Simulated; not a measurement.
## Bands by layer and vacuum level of the (110) face of bcc Cs (4-atom slab)

How far below the vacuum do the levels of the (110) face of bcc Cs (4-atom slab) lie, and where along the normal do they sit?

Program: an electronic-structure code. Level of theory: DFT, r2SCAN, plane-wave PAW, default files, scalar-relativistic. Results are calculated unless marked as measured.

This is a report of a sequence of runs, with most program output left out.

### 1. Set-up

Symmetry: Im-3m, No. 229, cubic system. The conventional cell has a = 6.067 Å, b = 6.067 Å, c = 6.067 Å, α = 90.00°, β = 90.00°, γ = 90.00°.

### 2. The crystal that the slab is cut from

The crystal itself, as given and without relaxation, is the reference for what the surface changes.

Contents of input.yaml:

```yaml
crystal:
  lattice:
    - [-3.0335, 3.0335, 3.0335]
    - [3.0335, -3.0335, 3.0335]
    - [3.0335, 3.0335, -3.0335]
  atoms:
    - { symbol: Cs, position: [0.0, 0.0, 0.0] }
kpoints:
  mp_grid: { grid: [10, 10, 10] }
scf:
  occupations: { method: fermi_dirac, width: 0.05 }
  n_extra_bands: 12
hamiltonian:
  xc: r2scan
  pseudopotentials: { kind: paw }
output:
  forces: true
  stress: true
  efg: { contact_densities: true }
  dos:
    projected: true
    de: 0.05
    e_range: [-30, 12]
    nscf_kmesh: { grid: [14, 14, 14] }
```

On the command line:

```
dft run input.yaml --threads 2 --pin off --max-ram 4096MiB --backend cpu --events-out ev --progress --plain --runs-dir out
```

Run time: 11 s. Hardware: 2 threads of Arm Neoverse V2, shared host; peak memory 0.68 GiB; 22 s of CPU time.

This step gave:

* free energy: -5685.9200 eV
* energy at zero smearing: -5685.9138 eV
* smearing term TS: 0.01252 eV
* Fermi energy: 2.464 eV
* symmetry operations: 48
* pressure: 0.2214 GPa
* zero of energy: Fermi level
* share of occupied states in no projected shell: 0.0042 of the occupied states in the window
* DOS at the Fermi level: 1.236 states/eV/cell

This run's widths, added to any smearing of the DOS itself: Gaussian 0.35 eV, Lorentzian 0.2 eV plus 0.08 an eV of depth. Intensity against binding energy, zero at the Fermi level; values in % of the maximum within 13 eV:

| binding energy (eV) | 21.2 eV | 150 eV | 1253.6 eV | 1486.7 eV | 5950 eV |
| --- | --- | --- | --- | --- | --- |
| -1 | 0.227 | 0.328 | 0.287 | 0.287 | 0.316 |
| 0 | 0.593 | 1.86 | 1.21 | 1.22 | 1.60 |
| 1 | 0.572 | 1.83 | 1.21 | 1.22 | 1.58 |
| 2 | 0.411 | 0.629 | 0.532 | 0.533 | 0.596 |
| 3 | 0.483 | 0.578 | 0.543 | 0.544 | 0.571 |
| 4 | 0.622 | 0.709 | 0.678 | 0.679 | 0.704 |
| 5 | 0.837 | 0.924 | 0.893 | 0.894 | 0.920 |
| 6 | 1.19 | 1.28 | 1.24 | 1.24 | 1.27 |
| 7 | 1.82 | 1.90 | 1.86 | 1.86 | 1.89 |
| 8 | 3.13 | 3.16 | 3.12 | 3.13 | 3.16 |
| 9 | 6.55 | 6.37 | 6.33 | 6.33 | 6.37 |
| 10 | 20.3 | 18.7 | 18.7 | 18.7 | 18.7 |
| 11 | 94.1 | 88.6 | 88.6 | 88.6 | 88.6 |
| 12 | - | 37.9 | 37.8 | 37.8 | 37.9 |
| 13 | - | 9.82 | 9.74 | 9.75 | 9.81 |
| 14 | - | 4.37 | 4.28 | 4.28 | 4.37 |
| 15 | - | 2.59 | 2.48 | 2.48 | 2.58 |
| 16 | - | 1.85 | 1.70 | 1.71 | 1.83 |
| 17 | - | 1.52 | 1.34 | 1.35 | 1.51 |
| 18 | - | 1.43 | 1.20 | 1.20 | 1.41 |
| 19 | - | 1.53 | 1.21 | 1.22 | 1.50 |
| 20 | - | 1.86 | 1.40 | 1.40 | 1.81 |
| 21 | - | 2.57 | 1.86 | 1.87 | 2.50 |
| 22 | - | 4.16 | 2.92 | 2.94 | 4.04 |
| 23 | - | 8.19 | 5.65 | 5.69 | 7.95 |
| 24 | - | 19.3 | 13.2 | 13.3 | 18.8 |
| 25 | - | 27.6 | 18.9 | 19.0 | 26.8 |
| 26 | - | 13.3 | 9.08 | 9.14 | 12.9 |

Maxima picked by a test of local sharpness, so broad peaks and shoulders can be missing; peaks within 0.45 eV of a curve's cut are left out. Valence peaks, by row:

```
photon energy (eV)  binding energy (eV)  height (% of the maximum within 13 eV)  main shell  its share (%)
               150                 24.8                                   28.63       Cs 5s          99.36
               150                11.25                                     100       Cs 5p          99.76
              1254                 24.8                                   19.54       Cs 5s          99.08
              1254                11.25                                     100       Cs 5p          99.84
              1487                 24.8                                   19.68       Cs 5s          99.08
              1487                11.25                                     100       Cs 5p          99.84
              5950                 24.8                                   27.79       Cs 5s          99.34
              5950                11.25                                     100       Cs 5p          99.78
```

The spectra weight each projected shell by its atomic cross section (Dirac–Hartree–Slater) and angular factor, for linear light with the analyser at 54.7° from the polarisation. Broadening, on top of any smearing of the DOS itself: a Gaussian of 0.35 eV and a Lorentzian of 0.2 eV plus 0.08 times the binding energy (full widths), Fermi edge at 300 K. Curves are cut 10 eV under the photon energy, above any shell that the free atom's threshold puts out of reach, or at the lower edge of the window: 11.2 eV at 21.2 eV, 26.3 eV at 150 eV, 26.3 eV at 1253.6 eV, 26.3 eV at 1486.7 eV and 26.3 eV at 5950 eV. Dipole terms alone, which is rough above 3 keV; no background, satellites or final-state effects.

How the area divides among the shells (%):

```csv
shell,21.2 eV,150 eV,1253.6 eV,1486.7 eV,5950 eV
Cs 5s,0.0,33.2,25.4,25.5,32.6
Cs 5p,99.6,65.6,73.8,73.7,66.4
```

At the Fermi level the DOS is 1.24 states/eV a cell.

### 3. Relaxing the atoms

System of this step: Cs. The cell holds 4 atoms: 4 Cs. Its edges and angles: a = 5.254 Å, b = 8.580 Å, c = 26.870 Å, α = 90.0°, β = 90.0°, γ = 144.7°. It derives from Cs. How the cell was made: stoichiometric; both faces alike. Regions: L1, 1 atom (1 Cs); L2, 1 atom (1 Cs); L3, 1 atom (1 Cs); rest, 1 atom (1 Cs). Vacuum lies along c.

Levels and vacuum steps follow bond lengths, so the atoms are relaxed first. 2 atoms are held to stand for the bulk.

Contents of input.yaml:

```yaml
crystal:
  lattice:
    - [5.2541761248, 0.0, 0.0]
    - [-7.0055681663, 4.9536847565, 0.0]
    - [0.0, 0.0, 26.8700505244]
  atoms:
    - { symbol: Cs, position: [0.0, 0.0, 0.739486906] }
    - { symbol: Cs, position: [0.0, 0.5, 0.579828969] }
    - { symbol: Cs, position: [0.0, 0.0, 0.420171031] }
    - { symbol: Cs, position: [0.0, 0.5, 0.260513094] }
kpoints:
  mp_grid: { grid: [10, 10, 1] }
scf:
  occupations: { method: fermi_dirac, width: 0.05 }
  n_extra_bands: 8
hamiltonian:
  xc: r2scan
  pseudopotentials: { kind: paw }
output:
  forces: true
  write_potential: true
  volumetric_format: []
relax:
  f_tol: 0.03
  max_steps: 45
  constraints: [{ sites: [1, 2] }]
```

Wall time 3.1 min (2 threads); peak memory 3.5 GiB.

Relaxation path:

```csv
step,energy less that of the first step (eV),largest force component (eV/Å)
1,0.0000,0.0304
2,-0.0009,0.0274
3,-0.0052,0.0026
```

Forces are held to the 8 operations that the run works with; a distortion that breaks them can't arise in this run.

The atoms that moved most (Å):

| atom | dx | dy | dz | length |
| --- | --- | --- | --- | --- |
| Cs1 | 0.000 | 0.000 | 0.162 | 0.162 |
| Cs4 | 0.000 | 0.000 | -0.162 | 0.162 |

Final coordinates:

```cif
data_structure
_symmetry_space_group_name_H-M 'P 1'
_symmetry_Int_Tables_number 1
_cell_length_a 5.2542
_cell_length_b 8.5800
_cell_length_c 26.8701
_cell_angle_alpha 90.000
_cell_angle_beta 90.000
_cell_angle_gamma 144.736
_cell_volume 699.36
loop_
_atom_site_label
_atom_site_type_symbol
_atom_site_fract_x
_atom_site_fract_y
_atom_site_fract_z
_atom_site_occupancy
Cs1 Cs 0.00000 0.00000 0.74553 1
Cs2 Cs 0.00000 0.50000 0.57983 1
Cs3 Cs 0.00000 0.00000 0.42017 1
Cs4 Cs 0.00000 0.50000 0.25447 1
```

Numbers from this step:

```yaml
free_energy: -22743.4627 eV
energy_at_zero_smearing: -22743.4424 eV
smearing_term_ts: 0.04046 eV
fermi_energy: 0.8983 eV
symmetry_operations: 8
work_function_upper_face: 2.062 eV
work_function_lower_face: 2.062 eV
```

The relaxation ends 1.3 meV an atom lower, with a largest force component of 0.0026 eV/Å on the free atoms.

(Continued in part 2 of 3.)

[Logs are printed without paths, hosts, clocks, repeated set-up lines and the standing remarks that a program may print on its own settings, such as how far it seeks lower states.]

[Hosts, paths, dates, database ids (printed as entryN), source tags and the programs' standing remarks are cut or masked in the printed files.]

[Maps of the electrostatic potential energy from the program leave out the sawtooth potential of an applied field or a dipole correction, so their vacuum need not be flat; work functions include it.]
